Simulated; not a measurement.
# AlP (F-43m): modes against uniaxial strain along [110], part 3 of 3

Wanted: the shifts of the zone-centre modes of AlP (F-43m) with strain.

DFT LDA, scalar-relativistic, plane waves, PAW; PAW set soft_1.

So far, highest optical mode at the zone centre (no LO-TO term) (cm⁻¹): step 4 (modes at rest) 440; step 6 (strain 4 %) 438.

The database entry behind the starting cell differs from later determinations by our own check (0.1 to 0.3 % short, probably kX units), so it need not match the best structure at ambient conditions.

**7. A member of the series: uniaxial strain of -4 % along [110] (continued)**

The steps of the relaxation:

| step | energy less that of the first step (eV) | largest force component (eV/Å) | pressure (GPa) | volume (Å³) |
| --- | --- | --- | --- | --- |
| 1 | 0.0000 | 0.1049 | 2.36 | 39.11 |
| 2 | -0.0008 | 0.0438 | 1.95 | 39.26 |
| 3 | -0.0009 | 0.0008 | 1.82 | 39.30 |
| 4* | -0.0009 | 0.0008 | 1.82 | 39.30 |

Relaxation steps marked * repeat the geometry before them on a plane-wave basis chosen anew for their cell, so energy and pressure can jump there.

Forces are held to the 4 operations that the run works with; a distortion that breaks them can't arise in this run.

| conventional cell, symmetrised | before | after | change |
| --- | --- | --- | --- |
| a (Å) | 3.689 | 3.689 | +0.0 % |
| b (Å) | 3.846 | 3.848 | +0.0 % |
| c (Å) | 5.513 | 5.538 | +0.5 % |
| volume (Å³/atom) | 19.55 | 19.65 | +0.5 % |

The relaxed structure:

```
Al P
1.0
    -0.05625    2.66452    2.76890
     2.66452   -0.05625    2.76890
     2.60827    2.60827    0.00000
Al P
1 1
Direct
  0.00323 0.00323 0.99677
  0.74677 0.74677 0.75323
```

Numbers from this step:

* pressure: 1.824 GPa
* gap on the k-mesh: 1.027 eV
* volume per atom: 19.65 Å³

The largest force component left is 0.75 meV/Å.

**8. Modes of this member: uniaxial strain of -4 % along [110]**

The zone-centre modes follow for uniaxial strain of -4 % along [110].

input.yaml

```yaml
crystal:
  lattice:
    - [-0.0562482082, 2.6645192626, 2.7689037844]
    - [2.6645192626, -0.0562482082, 2.7689037844]
    - [2.6082710544, 2.6082710544, 0.0]
  atoms:
    - { symbol: Al, position: [0.0032274841, 0.0032274841, -0.0032274841] }
    - { symbol: P, position: [0.7467725159, 0.7467725159, 0.7532274841] }
kpoints:
  mp_grid: { grid: [12, 12, 12] }
hamiltonian:
  xc: lda
  pseudopotentials: { kind: paw, paw: { folder: soft_1 }, xc_functional: pbe }
scf:
  occupations: { method: fixed }
output:
  eigenvalues: true
phonons:
  method: dfpt
```

On the command line:

```console
> dft run input.yaml --threads 4 --pin off --max-ram 10240MiB --backend cpu --events-out ev --progress --plain --runs-dir out
```

Numbers of over 12 decimals in the logs are rounded to 6 here.

Output:

```text
[...]
Crystal: 2 atoms, lattice volume = 39.299 Å³
Basis set: ecut = 420 eV, 769 PW (Γ), exchange–correlation on 54×54×54 points (8 copies of the dense FFT grid, shifted against one another)
Bands: 8, of which v1, the nominal top of the filled ones, is band 4 counted from 1 (3 counted from 0)
Symmetry: 4 space group operations
k-points: 476 of 1728 (irreducible under 2 space group operations, time reversal used)
[...]
SCF converged after 8 iterations
Free energy (F): -1240.014216 eV
[...]
Internal energy: -1240.014216 eV  (E = F + TS)
E sigma→0 (E₀):  -1240.014216 eV
Fermi energy:    5.480442 eV
[...]
--- Band table (eV; the first three rows and the last of 476) ---
[...]
ASR residual: 1.007e-4 → 0.000e0 eV/Å²; symmetrization residual: 5.625e-7 eV/Å²
  ASR residual per site (eV/Å²): 5.47e-5 1.01e-4
  Γ frequencies (cm⁻¹): 0.00 0.00 0.00 444.34 448.75 454.87
[...]
```

Elapsed: 13 s, on 4 threads of Arm Neoverse V2, shared host; peak memory 0.65 GiB.

Numbers from this step:

| Property | Result |
| --- | --- |
| sum-rule residual before enforcement | 1.01e-4 eV/Å² |
| highest optical mode at the zone centre (no LO-TO term) | 454.9 cm⁻¹ |
| lowest optical zone-centre mode | 444.3 cm⁻¹ |

Without the LO-TO term. Patterns of degenerate modes are one choice out of their space. Modes at Γ, with each element's share of the kinetic energy:

| mode | frequency (cm⁻¹) | symmetry | Al % | P % |
| --- | --- | --- | --- | --- |
| 1 | 0.0 | acoustic | 47 | 53 |
| 2 | 0.0 | acoustic | 47 | 53 |
| 3 | 0.0 | acoustic | 47 | 53 |
| 4 | 444.3 | B2 | 53 | 47 |
| 5 | 448.8 | B1 | 53 | 47 |
| 6 | 454.9 | A1 | 53 | 47 |

Without the LO-TO term the lowest optical mode is real, 444 cm⁻¹, and the highest lies at 454.9 cm⁻¹.

Between step 4 and this run (strain -4 %) the value for the highest optical mode at the zone centre (no LO-TO term) moves from 440 cm⁻¹ to 455 cm⁻¹ (+3 %).

**9. The series together**

The members are set side by side, also those not shown above.

Stress is positive in compression; energies are extrapolated to zero smearing, and E0 is that at rest; the edges not held and the atoms are relaxed in each cell. State of the crystal along the series:

| strain (%) | stress along the axis (GPa) | free strain along [-110] (%) | free strain along [001] (%) | E - E0 (meV/atom) | gap on mesh (eV) |
| --- | --- | --- | --- | --- | --- |
| -4 | 5.474 | 0.1405 | 1.912 | 13.52 | 1.027 |
| -3 | 4.023 | 0.09889 | 1.454 | 7.475 | 1.135 |
| -2 | 2.629 | 0.06107 | 0.9826 | 3.265 | 1.236 |
| -1 | 1.288 | 0.02751 | 0.4974 | 0.8018 | 1.331 |
| 0 | -0.003553 | 0 | 0 | 0 | 1.419 |
| 1 | -1.241 | -0.02646 | -0.5155 | 0.7789 | 1.357 |
| 2 | -2.431 | -0.04612 | -1.041 | 3.061 | 1.284 |
| 3 | -3.573 | -0.06081 | -1.581 | 6.77 | 1.203 |
| 4 | -4.668 | -0.07034 | -2.136 | 11.83 | 1.115 |

Without the LO-TO term; optical modes are counted from below at rest and tracked from member to member by their patterns, and modes that stay within 0.3 cm⁻¹ of each other stand once; labels, where given, are those at rest; the edges not held and the atoms are relaxed in each cell. Optical modes along the series:

| strain (%) | optical mode 1 T2, moving along [001] (cm⁻¹) | optical mode 2 T2, moving along [110] (cm⁻¹) | optical mode 3 T2, moving along [-110] (cm⁻¹) |
| --- | --- | --- | --- |
| -4 | 454.9 | 448.8 | 444.3 |
| -3 | 451.1 | 447.3 | 443.1 |
| -2 | 447.4 | 445.4 | 442 |
| -1 | 443.8 | 443.1 | 441 |
| 0 | 440.1 | 440.1 | 440.1 |
| 1 | 436.6 | 436.8 | 439.5 |
| 2 | 433.1 | 433 | 438.9 |
| 3 | 429.8 | 428.7 | 438.4 |
| 4 | 426.4 | 424 | 438 |

Value and slope at zero strain of a cubic (a lower polynomial where under five rows exist) through the rows within 2 % of rest. Slopes at rest:

| mode | frequency (cm⁻¹) | shift per percent of strain (cm⁻¹) | shift per GPa of compressive stress (cm⁻¹) |
| --- | --- | --- | --- |
| optical mode 1 T2, moving along [001] | 440.1 | -3.57 | 2.82 |
| optical mode 2 T2, moving along [110] | 440.1 | -3.15 | 2.49 |
| optical mode 3 T2, moving along [-110] | 440.1 | -0.73 | 0.58 |

**10. Outcome**

```json
{
 "members": "9",
 "highest optical mode at the zone centre (no LO-TO term), at rest": "440.1 cm⁻¹",
 "Young’s modulus along [110]": "126 GPa",
 "optical mode 1 T2, moving along [001], shift per percent": "-3.57 cm⁻¹",
 "optical mode 2 T2, moving along [110], shift per percent": "-3.15 cm⁻¹",
 "optical mode 3 T2, moving along [-110], shift per percent": "-0.73 cm⁻¹"
}
```

The stress changes by 1.26 GPa for each percent, a Young’s modulus of 126 GPa along [110]. For each percent the free edges respond with -0.03 % along [-110] and -0.51 % along [001]. The strain lowers the symmetry: the level at 440.1 cm⁻¹ splits, into 454.9, 448.8 and 444.3 cm⁻¹ at -4 %. The fastest shift in the table of slopes is -3.6 cm⁻¹ for each percent (optical mode 1 T2, moving along [001]), or 2.8 cm⁻¹ for each GPa of compressive stress. For small strain, the measured shift of a line that Raman or infrared light can see, divided by its slope, estimates the stress, if the state of stress is of this kind. For infrared-active modes these slopes hold for the transverse lines; longitudinal ones carry the field and shift otherwise. These are harmonic frequencies at zero temperature: anharmonic shifts, linewidths and thermal expansion are left out. The PAW files were made for PBE; the program adapts parts of them to the functional of the run, but their partial waves stay those of PBE, an approximation that was not tested in this session. Only the zone centre was solved, so an instability at another wavevector cannot show here.

[Logs are printed without paths, hosts, clocks, repeated set-up lines and the standing remarks that a program may print on its own settings, such as how far it seeks lower states.]

[Hosts, paths, dates, database ids (printed as entryN), source tags and the programs' standing remarks are cut or masked in the printed files.]
